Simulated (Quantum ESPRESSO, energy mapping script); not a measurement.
# NaFeO2: J from the energies of magnetic orders, part 2 of 2

How strongly do the moments of NaFeO2 couple under PBE+U (3.38 eV), QE, GBRV? The plan is to run several orders and fit a Heisenberg model.

PBE with U = 3.38 eV on Fe d, ortho-atomic projectors; plane waves, U on orthogonalised atomic orbitals unless named otherwise, collinear spin, no spin–orbit coupling.

So far. Step 3 (Run 2 (compensated +−; cell A, 8 atoms)): The run ends antiferromagnetic, 118.91 meV a magnetic atom below the parallel order of its cell. Step 4 (Order 3: parallel, cell B of 8 atoms): The run ends ferromagnetic. For each magnetic atom its energy differs from the parallel run of the first cell by 0.01 meV, an error that one common reference would have brought in.

The database entry behind the starting cell differs from later determinations by our own check (an axis about 1.0 % short against later determinations), so it need not match the best structure at ambient conditions.

### 5. Compensated +− start in cell B (8 atoms)

Level of this step: PBE with U = 3.38 eV on Fe d, ortho-atomic projectors, GBRV potentials (Quantum ESPRESSO).

This order reverses 4 of the 6 neighbours at 3.02 Å and 2 of the 6 neighbours at 5.59 Å, counted for an average magnetic atom.

Input file pw.in:

```
&control
  calculation = 'scf'
  prefix = 'pw'
  outdir = './tmp/'
  pseudo_dir = './pseudo/'
  verbosity = 'low'
/
&system
  ibrav = 0
  nat = 8
  ntyp = 4
  ecutwfc = 45
  ecutrho = 360
  nbnd = 50
  occupations = 'smearing'
  smearing = 'fd'
  degauss = 0.00367493
  nspin = 2
  starting_magnetization(1) = 0.2500
  starting_magnetization(2) = -0.2500
/
&electrons
  conv_thr = 2.0e-08
  electron_maxstep = 120
  mixing_beta = 0.3
  mixing_mode = 'plain'
/
ATOMIC_SPECIES
  Fe1 55.8450 Fe.upf
  Fe2 55.8450 Fe.upf
  Na 22.9898 Na.upf
  O 15.9990 O.upf
CELL_PARAMETERS angstrom
  -3.01873774 0.00000000 0.00000000
  0.00000000 5.22860715 0.00000000
  1.50936887 -0.87143452 -5.31135646
ATOMIC_POSITIONS crystal
  Fe1 0.25000000 0.75000000 0.50000000
  Fe2 0.75000000 0.25000000 0.50000000
  Na 0.00000000 0.00000000 0.00000000
  Na 0.50000000 0.50000000 0.00000000
  O 0.83300000 0.61100000 0.66600000
  O 0.33300000 0.11100000 0.66600000
  O 0.66700000 0.88900000 0.33400000
  O 0.16700000 0.38900000 0.33400000
K_POINTS automatic
  7 4 7 0 0 0
HUBBARD {ortho-atomic}
U Fe1-3d 3.38
U Fe2-3d 3.38
```

The run is started by

```console
$ OMP_NUM_THREADS=1 mpirun -n 4 pw.x -nk 4 -in pw.in > pw.out
```

The program printed:

```text
[banner, memory and clock lines left out]
Program PWSCF v.7.5 starts
[...]
unit-cell volume          =     565.7355 (a.u.)^3
     number of atoms/cell      =            8
[...]
number of electrons       =        74.00
     number of Kohn-Sham states=           50
     kinetic-energy cutoff     =      45.0000  Ry
     charge density cutoff     =     360.0000  Ry
[...]
The total energy is F=E-TS. E is the sum of the following terms:
     one-electron contribution =    -525.86705133 Ry
     hartree contribution      =     297.19747866 Ry
     xc contribution           =    -117.12516115 Ry
     ewald contribution        =    -474.90424145 Ry
     Hubbard energy            =       0.17078229 Ry
     total magnetization       =    -0.00 Bohr mag/cell
     absolute magnetization    =     8.85 Bohr mag/cell
     convergence has been achieved in  13 iterations
[key lines of the parts left out:]
!    total energy              =    -820.52819300 Ry
the Fermi energy is    10.5756 ev
```

Run time: 2 min. Hardware: 4 MPI ranks of Arm Neoverse V1, shared host; peak memory 0.8 GiB.

The run ends antiferromagnetic, 119.71 meV a magnetic atom below the parallel order of its cell.

### 6. Order 5: parallel, cell C of 8 atoms

A new cell needs its own zero of energy.

This run holds the same structure in another cell (b 5.229 → 3.019 Å, c 5.590 → 10.765 Å, α 99.0 → 81.9°, β 105.7 → 81.9°, γ 90.0 → 60.0°).

Input file pw.in:

```
&control
  calculation = 'scf'
  prefix = 'pw'
  outdir = './tmp/'
  pseudo_dir = './pseudo/'
  verbosity = 'low'
/
&system
  ibrav = 0
  nat = 8
  ntyp = 3
  ecutwfc = 45
  ecutrho = 360
  nbnd = 55
  occupations = 'smearing'
  smearing = 'fd'
  degauss = 0.00367493
  nspin = 2
  starting_magnetization(1) = 0.2500
/
&electrons
  conv_thr = 2.0e-08
  electron_maxstep = 120
  mixing_beta = 0.3
  mixing_mode = 'plain'
/
ATOMIC_SPECIES
  Fe 55.8450 Fe.upf
  Na 22.9898 Na.upf
  O 15.9990 O.upf
CELL_PARAMETERS angstrom
  1.50936887 -2.61430357 0.00000000
  3.01873774 0.00000000 0.00000000
  1.50936887 -0.87143452 10.62271293
ATOMIC_POSITIONS crystal
  Fe 0.75000000 0.75000000 0.75000000
  Fe 0.25000000 0.25000000 0.25000000
  Na 0.00000000 0.00000000 0.00000000
  Na 0.50000000 0.50000000 0.50000000
  O 0.61100000 0.61100000 0.16700000
  O 0.11100000 0.11100000 0.66700000
  O 0.88900000 0.88900000 0.33300000
  O 0.38900000 0.38900000 0.83300000
K_POINTS automatic
  8 8 8 0 0 0
HUBBARD {ortho-atomic}
U Fe-3d 3.38
```

The program printed:

```text
[banner, memory and clock lines left out]
Program PWSCF v.7.5 starts
[...]
unit-cell volume          =     565.7355 (a.u.)^3
     number of atoms/cell      =            8
[...]
number of electrons       =        74.00
     number of Kohn-Sham states=           55
     kinetic-energy cutoff     =      45.0000  Ry
     charge density cutoff     =     360.0000  Ry
[...]
The total energy is F=E-TS. E is the sum of the following terms:
     one-electron contribution =    -525.63772449 Ry
     hartree contribution      =     297.05584206 Ry
     xc contribution           =    -117.18033209 Ry
     ewald contribution        =    -474.90424139 Ry
     Hubbard energy            =       0.15585215 Ry
     total magnetization       =    10.00 Bohr mag/cell
     absolute magnetization    =    10.00 Bohr mag/cell
     convergence has been achieved in  12 iterations
[key lines of the parts left out:]
!    total energy              =    -820.51060398 Ry
the Fermi energy is    10.5009 ev
```

Run time: 2.1 min. Hardware: 4 MPI ranks; peak memory 0.87 GiB.

The run ends ferromagnetic. For each magnetic atom its energy differs from the parallel run of the first cell by -0.04 meV, an error that one common reference would have brought in.

### 7. Run 6 (compensated +−; cell C, 8 atoms)

This order reverses 0 of the 6 neighbours at 3.02 Å and 6 of the 6 neighbours at 5.59 Å, counted for an average magnetic atom.

pw.in, as its differences from that of step 6:

```diff
@@ -10,6 +10,6 @@
   nat = 8
-  ntyp = 3
+  ntyp = 4
   ecutwfc = 45
   ecutrho = 360
-  nbnd = 55
+  nbnd = 50
   occupations = 'smearing'
@@ -19,2 +19,3 @@
   starting_magnetization(1) = 0.2500
+  starting_magnetization(2) = -0.2500
 /
@@ -27,3 +28,4 @@
 ATOMIC_SPECIES
-  Fe 55.8450 Fe.upf
+  Fe1 55.8450 Fe.upf
+  Fe2 55.8450 Fe.upf
   Na 22.9898 Na.upf
@@ -35,4 +37,4 @@
 ATOMIC_POSITIONS crystal
-  Fe 0.75000000 0.75000000 0.75000000
-  Fe 0.25000000 0.25000000 0.25000000
+  Fe1 0.75000000 0.75000000 0.75000000
+  Fe2 0.25000000 0.25000000 0.25000000
   Na 0.00000000 0.00000000 0.00000000
@@ -46,2 +48,3 @@
 HUBBARD {ortho-atomic}
-U Fe-3d 3.38
+U Fe1-3d 3.38
+U Fe2-3d 3.38
```

The program printed:

```text
[banner, memory and clock lines left out]
Program PWSCF v.7.5 starts
[...]
unit-cell volume          =     565.7355 (a.u.)^3
     number of atoms/cell      =            8
[...]
number of electrons       =        74.00
     number of Kohn-Sham states=           50
     kinetic-energy cutoff     =      45.0000  Ry
     charge density cutoff     =     360.0000  Ry
[...]
The total energy is F=E-TS. E is the sum of the following terms:
     one-electron contribution =    -525.63588462 Ry
     hartree contribution      =     297.05233632 Ry
     xc contribution           =    -117.17908419 Ry
     ewald contribution        =    -474.90424139 Ry
     Hubbard energy            =       0.15601482 Ry
     total magnetization       =     0.00 Bohr mag/cell
     absolute magnetization    =     9.98 Bohr mag/cell
     convergence has been achieved in  12 iterations
[key lines of the parts left out:]
!    total energy              =    -820.51085928 Ry
the Fermi energy is    10.5045 ev
```

The job ended after 2.3 min (4 MPI ranks; peak memory 0.92 GiB; 9.2 min of CPU time).

The run ends antiferromagnetic, 1.74 meV a magnetic atom below the parallel order of its cell.

### 8. From energies to couplings

Each energy difference is a sum of couplings weighted by the pairs that the order reverses. A few near shells are fitted to the differences by least squares. Energies are those extrapolated to zero occupation width, not the free energies F.

The orders side by side; each is measured from the parallel order in the same cell and on the same mesh:

```
                   order  atoms  energy (meV a magnetic atom)  moments (μB)  moments kept as typed  opposed neighbours at 3.02, 5.59 Å
      parallel in cell A      8                          0.00          3.90                    yes                                0, 0
compensated +− in cell A      8                       -118.91          3.83                    yes                                4, 4
      parallel in cell B      8                          0.00          3.90                    yes                                0, 0
compensated +− in cell B      8                       -119.71          3.83                    yes                                4, 2
      parallel in cell C      8                          0.00          3.90                    yes                                0, 0
compensated +− in cell C      8                         -1.74          3.90                    yes                                0, 6
```

Fitted to E = −Σ J e·e over ordered pairs of unit vectors (J > 0 favours parallel moments):

```
 pair  distance (Å)  neighbours  J (meV)
Fe–Fe          3.02           6    -14.8
Fe–Fe          5.59           6   -0.127
```

These orders cannot tell some unfitted shells from fitted ones: the value at 3.02 Å holds J(3.02) + J(5.23) + 2 J(7.99) and the value at 5.59 Å holds J(5.59) + 2 J(7.03); other unfitted shells add to the values wholly or in part. No temperature is drawn.

Adding the shell at 6.35 Å gives -15, -0.058 and -0.086 meV, an exact solve that tests nothing.

The script's first fit took in one more shell; these couplings were computed anew from the same energies.

Limits of this fit: it ranks the two lowest orders otherwise than their energies do.

### 9. Beside the first set of runs

The first set of orders, under PBE+U (4.5 eV), QE, GBRV, took 42 min of CPU time summed over its finished orders (seed run apart), these 44 min.

```
        quantity  this set  first set
J at 3.02 Å, meV     -14.8      -11.3
J at 5.59 Å, meV    -0.127     -0.103
```

The coupling that led in the first set goes from -11.3 to -14.8 meV.

### 10. What came out

```
lowest order tried                                              : compensated +− in cell B
largest fitted value (a combination of shells), Fe–Fe at 3.02 Å : -14.8 meV
```

Of the orders tried, NaFeO2 prefers the order “compensated +− in cell B” under PBE+U (3.38 eV), QE, GBRV, with 4 of 6 neighbours at 3.02 Å and 2 of 6 neighbours at 5.59 Å opposed. Orders that were not tried, spirals among them, may lie lower. The coupling at 3.02 Å is 1.3 times that of the first set, at 1.0 times the CPU time. The largest fitted value is -15 meV, at 3.02 Å. It is a combination of shells that these orders cannot split, so neither its size nor its sign can be laid on that pair alone. The orders also reverse pairs at 5.23 and 6.35 Å, which are not fitted, so the fitted values hold their part too. No fitted order reverses the pairs at 6.04 Å, so their coupling is unknown and is set to zero in the model. With 3 differences for 2 couplings the fit misses by 0.65 meV at most, a small part of the spread. Taking in the shell at 6.35 Å as well gives -15, -0.058 and -0.086 meV. The shorter fit, which has an equation to spare, is the one used. In the fitted orders moments change by up to 1.8 % against the parallel run of the same cell, so their size stays put. With a near shell that the orders cannot separate, no temperature is given.

[Logs and program files are shortened in this print: banners, set-up blocks, solver, clock and traceback lines can be left out without a mark of their own.]

[Logs are printed without paths, hosts, clocks, repeated set-up lines and the standing remarks that a program may print on its own settings, such as how far it seeks lower states.]

[Hosts, paths, dates, database ids (printed as entryN), source tags and the programs' standing remarks are cut or masked in the printed files.]

[Where a cell is said to come from a database of computed structures, the database is the Materials Project.]
